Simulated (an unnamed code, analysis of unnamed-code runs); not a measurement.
# MgO (Fm-3m):V_O, energy along the line between two charge states (+1/0)

Aim: the energy curves of two charge states of V_O in MgO (Fm-3m) along the line between their structures, and what follows for transitions and capture. Model: a cell of 54 host atoms with 1 O taken out, both states relaxed beforehand.

Main program and level: unnamed code; plane-wave PAW DFT, PBEsol; two charge states of a defect supercell on the line between their minima, with what follows for optical transitions and capture.

### 1. Set-up

The cell holds 53 atoms: 27 Mg and 26 O. Cell: a = 8.941 Å, b = 8.941 Å, c = 8.941 Å, α = 60.0°, β = 60.0°, γ = 60.0°. It derives from MgO (space group Fm-3m). Nearest the centre at fractional (0.500, 0.500, 0.500): Mg46 at 2.13 Å, Mg34 at 2.13 Å, Mg28 at 2.13 Å, Mg50 at 2.13 Å, Mg44 at 2.13 Å, Mg32 at 2.13 Å, O29 at 2.98 Å, O45 at 2.98 Å.

Screening for the image-charge correction: ε∞ = 3.24, ε0 = 10.37, from a response run on this crystal (DFPT, PBEsol) at that run's own cell.

The cell's shortest repeat is 8.9 Å.

Found beforehand by place-levels on the two relaxed states: the level (+1/0) lies 2.58 eV above the valence top of a gap of 4.62 eV (PBEsol). Its points were sampled on a finer mesh than the zone-centre runs below, since the zone centre alone misses the host's energy in this cell.

### 2. Charge 0 at its own minimum

This point is the zero of the line: the relaxed structure of the state that holds the electron.

cc1.q0.l0/input.yaml reads:

```yaml
crystal:
  lattice:
    - [0.0, 6.32229854, 6.32229854]
    - [6.32229854, 0.0, 6.32229854]
    - [6.32229854, 6.32229854, 0.0]
  atoms:
    - { symbol: Mg, position: [-0.00013980516, 0.00013959425, -0.00016343933] }
    - { symbol: O, position: [0.16643803808, 0.16671753607, 0.16641178086] }
    - { symbol: Mg, position: [-0.00013956838, 0.00013830407, 0.33304211076] }
    - { symbol: O, position: [0.1664368412, 0.16671778093, 0.5001016677] }
    - { symbol: Mg, position: [-0.00013971463, 0.00013914788, 0.66663041592] }
    - { symbol: O, position: [0.16628980309, 0.16656872301, 0.83340725214] }
    - { symbol: Mg, position: [-0.00014162668, 0.33334405127, -0.00016245918] }
    - { symbol: O, position: [0.16644020995, 0.50040442111, 0.16641131905] }
    - { symbol: Mg, position: [-0.00010976245, 0.33346195212, 0.33315882381] }
    - { symbol: O, position: [0.16600634759, 0.50014163868, 0.49983340893] }
    - { symbol: Mg, position: [-0.00014165042, 0.33334732861, 0.66662954013] }
    - { symbol: O, position: [0.16600965868, 0.50013997466, 0.83368412254] }
    - { symbol: Mg, position: [-0.00014003074, 0.66693225917, -0.00016383821] }
    - { symbol: O, position: [0.16629197319, 0.83370939518, 0.16626444418] }
    - { symbol: Mg, position: [-0.00013908535, 0.66693265472, 0.33304264013] }
    - { symbol: O, position: [0.16601273101, 0.83398926128, 0.49983520888] }
    - { symbol: Mg, position: [-0.00017016685, 0.66681498919, 0.66651318154] }
    - { symbol: O, position: [0.16628923652, 0.83370826205, 0.833406445] }
    - { symbol: Mg, position: [0.33306779694, 0.00013962903, -0.00016379953] }
    - { symbol: O, position: [0.50012546916, 0.16671649787, 0.16641555106] }
    - { symbol: Mg, position: [0.33318258233, 0.00016960674, 0.33315955125] }
    - { symbol: O, position: [0.49985940018, 0.16628967864, 0.49983687121] }
    - { symbol: Mg, position: [0.33306413313, 0.00014048163, 0.66663054807] }
    - { symbol: O, position: [0.49986103657, 0.16628852649, 0.83368742677] }
    - { symbol: Mg, position: [0.33318362523, 0.33346235546, -0.00013486851] }
    - { symbol: O, position: [0.49986212798, 0.50013855154, 0.16598652287] }
    - { symbol: Mg, position: [0.33318207396, 0.3334623635, 0.33316198234] }
    - { symbol: Mg, position: [0.33127592713, 0.33155694117, 0.66841936736] }
    - { symbol: O, position: [0.49986132648, 0.50014021667, 0.83368383647] }
    - { symbol: Mg, position: [0.33306716552, 0.66693295584, -0.00016337313] }
    - { symbol: O, position: [0.49986379436, 0.83398801461, 0.16598554448] }
    - { symbol: Mg, position: [0.33127598621, 0.66872279857, 0.33125330347] }
    - { symbol: O, position: [0.49985892022, 0.83399126939, 0.4998347586] }
    - { symbol: Mg, position: [0.33127418281, 0.66872450683, 0.66842149199] }
    - { symbol: O, position: [0.49959508971, 0.8335621514, 0.83325557571] }
    - { symbol: Mg, position: [0.66665406339, 0.00013872643, -0.0001615272] }
    - { symbol: O, position: [0.83342825738, 0.16656727148, 0.16626693894] }
    - { symbol: Mg, position: [0.66665180929, 0.00013923539, 0.33304519434] }
    - { symbol: O, position: [0.8337119471, 0.1662880133, 0.49983499541] }
    - { symbol: Mg, position: [0.66653589149, 0.00010899781, 0.66651455784] }
    - { symbol: O, position: [0.83343194349, 0.16656813815, 0.83340689674] }
    - { symbol: Mg, position: [0.66665239393, 0.33334538661, -0.00016119311] }
    - { symbol: O, position: [0.83371119814, 0.5001382996, 0.16598462264] }
    - { symbol: Mg, position: [0.66844213089, 0.33155714866, 0.33125394393] }
    - { symbol: O, position: [0.83370796626, 0.50013963626, 0.49983360615] }
    - { symbol: Mg, position: [0.66844371618, 0.33155120542, 0.6684239587] }
    - { symbol: O, position: [0.83328106308, 0.49987270935, 0.83325820432] }
    - { symbol: Mg, position: [0.66653661068, 0.66681545062, -0.00019215025] }
    - { symbol: O, position: [0.83343049046, 0.83370812981, 0.16626623227] }
    - { symbol: Mg, position: [0.66844635172, 0.66872581484, 0.33124850237] }
    - { symbol: O, position: [0.83328207487, 0.83355986467, 0.49957040451] }
    - { symbol: Mg, position: [0.66653690644, 0.66681624498, 0.66651266048] }
    - { symbol: O, position: [0.83328405555, 0.83356130552, 0.83325666136] }
  host:
    repeats: [3, 3, 3]
    atoms:
      - { symbol: Mg, position: [0.0, 0.0, 0.0] }
      - { symbol: O, position: [0.5, 0.5, 0.5] }
basis:
  ecutwfc: 420
  xc_grid: 2
hamiltonian:
  xc: pbesol
  pseudopotentials: { kind: paw, paw: { folder: soft_1 }, xc_functional: pbe }
kpoints:
  mp_grid: { grid: [1, 1, 1] }
scf:
  occupations: { method: fermi_dirac, width: 0.01 }
  max_iter: 100
output:
  forces: true
  charged_corrections:
    epsilon: 3.24
    static_epsilon: 10.37
    defect_position: [0.5, 0.5, 0.5]
  eigenvalues: true
checkpoint:
  read: "../q0.relax_smeared.run"
  write: "../cc1.q0.l0.run"
  compress: false
  write_wavefunctions: false
  write_every: 100000
```

On the command line:

```bash
$ dft run input.yaml --threads 4 --pin off --max-ram 11304MiB --backend cpu --events-out ev --progress --plain --runs-dir out
```

Numbers of over 12 decimals in the logs are rounded to 6 here.

What it wrote:

```text
[... repeated set-up lines and file paths are left out, and long positions are rounded to six places ...]
Warning: the atoms were moved onto the symmetric positions of the space group found under crystal.symmetry.tolerance 1.0e-5 (fractional; [...]
Warning: checkpoint.read: the run can stay near the saved state's solution: 39 site(s) moved relative to the saved geometry (max |Δs| = 3.739e-6 fractional); [...]
Engine: dft, aarch64-unknown-linux-gnu
Pseudopotentials: kind: paw
Pseudopotential: Mg, paw, valence charge 10, recommended cutoff 420 eV (normal), soft_1/Mg.paw
Pseudopotential: O, paw, valence charge 6, recommended cutoff 420 eV (normal), soft_1/O.paw
Functional definition: PBEsol
  exchange = pbesol_x
  correlation = pbesol_c
Crystal: 53 atoms, lattice volume = 505.423 Å³
Basis set: ecut = 420 eV, 9841 PW (Γ), exchange–correlation on 120×120×120 points (8 copies of the dense FFT grid, shifted against one another)
Bands: 266, of which v1, the nominal top of the filled ones, is band 213 counted from 1 (212 counted from 0)
Symmetry: 1 space group operations
k-points: 1
Non-local potential: Mg, projectors of the file, l = 0: 3, l = 1: 2, l = 2: 1
Non-local potential: O, projectors of the file, l = 0: 2, l = 1: 2, l = 2: 1
PAW form: soft (Blöchl's): semilocal exchange-correlation on the pseudo side does not see the compensation charge
PAW frozen core: Mg, regenerated for the run's functional, and the local potential with it (the file was generated under x = pbe(κ = 0.804, μ = 0.219515), c = pbe(β = 0.066725))
PAW frozen core: O, regenerated for the run's functional, and the local potential with it (the file was generated under x = pbe(κ = 0.804, μ = 0.219515), c = pbe(β = 0.066725))
PAW one-centre angular grid: Mg, 110 points (default); XC on 64 Gauss nodes
PAW one-centre angular grid: O, 110 points (default); XC on 64 Gauss nodes
Initial density: read from a saved state, or passed on in memory by an earlier SCF of this step, an earlier step, the calling program or the single point that the run made first, carried with its atoms to this geometry
Initial wavefunctions: pseudopotential atomic-orbital guess
Functional: x = pbesol(κ = 0.804, μ = 0.123457), c = pbesol(β = 0.046)
iter 1 solved again at ethr=1.20e-7 eV; its pass at ethr=3.10e-3 eV (dr2=5.09e-4 eV) is discarded
SCF iter   1: F=—  HF=-66281.921501 eV  |F-HF|=—  |Δ(HF+E_count)|=         —  Δρ=5.80e-6  dr2=9.68e-8  ethr=1.20e-7  ⟨swp⟩=4.0  Hψ=1792  notcnv=0
eigensolver tolerance schedule: the retry pair's looser diagonalisation over-reported the residual by 5258.01 of it (diagonalisation noise at 0.25 of the residual, at the tolerance the schedule requests for it); [...]
preconditioner: auto → Resta (q_TF=auto, 2.652 Å⁻¹)  ε∞=3.4  [insulator: Δε(μ)=3.056 eV  Ē_g=15.492 eV  σ=0.010 eV  W_gap=1.00  n_scr=168 (ndim 8)  ℏωp=23.9 eV  f_vac=0.000  D(μ)=0.00/eV (n_scr^D=0)  ε∞_Penn≈3.4]
SCF iter   2: F=—  HF=-66281.920372 eV  |F-HF|=—  |Δ(HF+E_count)|=   1.13e-3  Δρ=3.05e-6  dr2=2.90e-8  ethr=2.27e-11  ⟨swp⟩=9.0  Hψ=1198  notcnv=0
SCF iter   3: F=-66281.920372 eV  HF=-66281.920372 eV  |F-HF|=5.82e-10  |Δ(HF+E_count)|=   2.33e-9  Δρ=1.34e-6  dr2=6.08e-9  ethr=6.80e-12  ⟨swp⟩=2.0  Hψ=728  notcnv=0
SCF 1 converged in 3 iterations: F = -66281.920372 eV  dr2 = 6.08e-9
  greatest PAW one-centre occupation: 1.000 electrons in one spin orbital (limit 2), on the Mg atom at site 10 (counted from 0), in its partial waves of l = 0
SCF converged after 3 iterations
Free energy (F): -66281.920372 eV
Harris-Foulkes:  -66281.920372 eV  (|F-HF|=5.82e-10)
Internal energy: -66281.920372 eV  (E = F + TS)
E sigma→0 (E₀):  -66281.920372 eV
Fermi energy:    11.406099 eV
--- Per-component energies (eV) ---
  E_band       = -7989.380549
  E_kinetic    = 6388.776649
  E_local      = -46065.372164  (includes V_loc(G=0)·N_el)
  E_nonlocal   = 6635.895743
  E_hartree    = 15327.710498
  E_xc         = -2610.455620
  E_vxc        = -3362.772969  (∫ρ·V_xc dr)
  E_paw        = -11895.363815  (= ΣΔE_a)
  E_vpaw       = -2241.345247  (= ΣTr[D̂ρ^β])
  E_aug_tail   = 0.018986  (compensation charges beyond the density's cutoff)
  E_ewald      = -34065.637418
  E_core_change = 2.506769  (= ΣΔE_core)
  E_smearing   = -0.000000  (= −TS)
  E_closure    = 0.000000  (closes the sum)
  Σ components = -66281.920372   (vs F -66281.920372, Δ=0.00e0)
--- Forces (eV/Å), atoms counted from 1 ---
  atom   1  Mg    -0.00000563     0.00000335    -0.00000349
  atom   2  O     -0.00003449    -0.00003176    -0.00003357
  [... 21 atoms left out ...]
  atom  24  O     -0.00000142    -0.00009797     0.00009402
  [... 3 atoms left out ...]
  atom  28  Mg    -0.00000425    -0.00000215    -0.00009161
  atom  29  O     -0.00009582    -0.00009524    -0.00000051
  [... 2 atoms left out ...]
  atom  32  Mg    -0.00000074    -0.00009144     0.00001107
  [... 1 atom left out ...]
  atom  34  Mg     0.00007245     0.00000400     0.00000105
  [... 4 atoms left out ...]
  atom  39  O      0.00009604    -0.00009719    -0.00000153
  [... 4 atoms left out ...]
  atom  44  Mg    -0.00009616     0.00000223    -0.00000022
  atom  45  O      0.00000017    -0.00009384    -0.00009575
  atom  46  Mg    -0.00001067     0.00007676     0.00001372
  [... 3 atoms left out ...]
  atom  50  Mg     0.00000044     0.00000844     0.00006975
  [... 3 atoms left out ...]
  max |Σ_I F_I| component: 1.49e-4 eV/Å
--- Band table (eV) ---
  k-point 0: bands = ["-64.1367", "-64.1341", "-64.1340", "-64.1340", [... 258 left out ...] "20.0264", "20.0264", "20.0264", "20.1061"]
```

It took 3.6 s on 4 threads of Arm Neoverse V1, shared host; peak memory 0.67 GiB.

In the SCF lines HF is the Harris–Foulkes energy and dr2 the Hartree energy of the density residual, in eV; the loop may stop once dr2 is under the threshold and the program's other checks hold. Hψ counts applications of the Hamiltonian.

### 3. Single points along the line

To see how much energy the lattice takes up, both states are solved on one line of structures that joins their minima and runs past them.

Structures on the straight line R(λ) = R₀ + λ (R₁ − R₀), with the centre of mass held: λ = 0 is the minimum of charge 0, λ = 1 that of charge +1. Each run starts from a saved state.

One of them, charge +1, moment 1, at λ = -0.6:

cc1.qp1_M1.lm0.6/input.yaml differs from cc1.q0.l0/input.yaml in the positions (at λ = -0.6) and in:

```yaml
total_charge: 1
magnetization:
  spin_polarized: true
  initial_magnetization: 1
  spin_locking: { lock_magnetization: hard }
output:
  forces: true
  charged_corrections:
    epsilon: 3.24
    static_epsilon: 10.37
    defect_position: [0.5, 0.5, 0.5]
checkpoint:
  read: "../qp1_M1.relax_smeared.run"
  write: "../cc1.qp1_M1.lm0.6.run"
  compress: false
  write_wavefunctions: false
  write_every: 100000
```

What it wrote:

```text
[...]
Crystal: 53 atoms, lattice volume = 505.423 Å³
Basis set: ecut = 420 eV, 9841 PW (Γ), exchange–correlation on 120×120×120 points (8 copies of the dense FFT grid, shifted against one another)
Bands: 266, of which v1, the nominal top of the filled ones, is band 213 counted from 1 (212 counted from 0)
Symmetry: 48 space group operations
[...]
E_corr1          = +0.805746  (monopole, q²α_M/2εL)
  F Makov-Payne    = n/a  (the rows are of the electrons' constant alone; dft place-levels tells what screens the charge)
  no potential alignment in this run, which stands beside a crystal: run the host's input off dft write-host-input, and read the two finished runs by dft place-levels (neither reads a slab, a wire or a sheet, whose cell leaves a vacuum)
--- Band table (eV) ---
[...]
[key lines of the parts left out:]
SCF converged after 8 iterations
Magnetization: 1.0000 μB (213.0000 up, 212.0000 down)
Free energy (F): -66290.845001 eV
Fermi energy:    8.520275 (↑ 10.487508, ↓ 8.517706) eV
```

Run time: 9.1 s. Hardware: 4 threads; peak memory 1 GiB.

One of them, charge 0, at λ = -0.6:

The input cc1.q0.lm0.6/input.yaml has the atoms of cc1.qp1_M1.lm0.6/input.yaml; these sections differ:

```yaml
checkpoint:
  read: "../q0.relax_smeared.run"
  write: "../cc1.q0.lm0.6.run"
  compress: false
  write_wavefunctions: false
  write_every: 100000
```

Left out against it: total_charge and magnetization.

What it wrote:

```text
[...]
Crystal: 53 atoms, lattice volume = 505.423 Å³
Basis set: ecut = 420 eV, 9841 PW (Γ), exchange–correlation on 120×120×120 points (8 copies of the dense FFT grid, shifted against one another)
Bands: 266, of which v1, the nominal top of the filled ones, is band 213 counted from 1 (212 counted from 0)
Symmetry: 1 space group operations
k-points: 1
[...]
atom  34  Mg     0.79837212     0.00000002    -0.00000002
  [... 4 atoms left out ...]
  atom  39  O      0.28439467    -0.28439467     0.00000011
  [... 4 atoms left out ...]
  atom  44  Mg    -0.79837219    -0.00000006    -0.00000002
  atom  45  O     -0.00000022    -0.28439464    -0.28439467
  atom  46  Mg     0.00000007     0.79837190    -0.00000003
  [... 3 atoms left out ...]
  atom  50  Mg    -0.00000009     0.00000034     0.79837215
  [... 3 atoms left out ...]
  max |Σ_I F_I| component: 1.82e-6 eV/Å
--- Band table (eV) ---
[...]
[key lines of the parts left out:]
SCF converged after 7 iterations
Free energy (F): -66281.760480 eV
Fermi energy:    11.136779 eV
```

Wall time 4.3 s (4 threads); peak memory 0.68 GiB.

Energies over each state's lowest point (eV):

```
   λ  Q (amu½ Å)  charge +1, moment 1  charge 0
-0.6      -0.643               1.2279    0.1599
-0.3      -0.322               0.8093    0.0395
   0       0.000               0.4781    0.0000
0.33       0.354               0.2141    0.0463
0.67       0.718               0.0518    0.1874
   1       1.072               0.0000    0.4099
 1.3       1.394               0.0427    0.6810
 1.6       1.716               0.1701    1.0137
```

The 16 points took 1.7 min together, 5.7 s each at the median.

On a common scale the upper curve is charge +1 with an electron at the conduction bottom, so its minimum is set 2.04 eV (gap less level) over that of charge 0.

### 4. Configuration-coordinate diagram

Each curve is fitted by a parabola E = ½ Ω² Q² through its own minimum; ħΩ is the phonon energy of the one effective mode and S = relaxation energy / ħΩ its Huang–Rhys factor.

ΔQ = 1.072 amu½ Å, ΔR = 0.227 Å, so the mode's mass is 22.4 amu.

```
              state  ħΩ (meV)  relaxation energy (eV)     S  largest miss of the parabola (meV)
charge +1, moment 1      59.0                   0.478  8.10                                 2.4
           charge 0      53.9                   0.410  7.60                                15.8
```

Move from the lower to the upper state's minimum by atom:

```
atom    x (Å)    y (Å)    z (Å)    size
Mg28   0.0000   0.0000  -0.0810  0.0810
Mg44  -0.0810   0.0000   0.0000  0.0810
Mg32   0.0000  -0.0810   0.0000  0.0810
Mg34   0.0810   0.0000   0.0000  0.0810
Mg46   0.0000   0.0810   0.0000  0.0810
Mg50   0.0000   0.0000   0.0810  0.0810
 O12  -0.0220   0.0000   0.0210  0.0304
 O39   0.0220  -0.0210   0.0000  0.0304
 O33  -0.0210   0.0000  -0.0210  0.0297
 O24   0.0000  -0.0210   0.0210  0.0297
 O10   0.0000   0.0210   0.0210  0.0297
 O31   0.0000   0.0210  -0.0210  0.0297
```

[end of part 1 of 3]

[Logs are printed without paths, hosts, clocks, repeated set-up lines and the standing remarks that a program may print on its own settings, such as how far it seeks lower states.]

[Hosts, paths, dates, database ids (printed as entryN), source tags and the programs' standing remarks are cut or masked in the printed files.]

[For some hosts the program warned that the k-mesh of the response run may be too coarse for force constants and the static dielectric constant; such warnings are not shown here.]
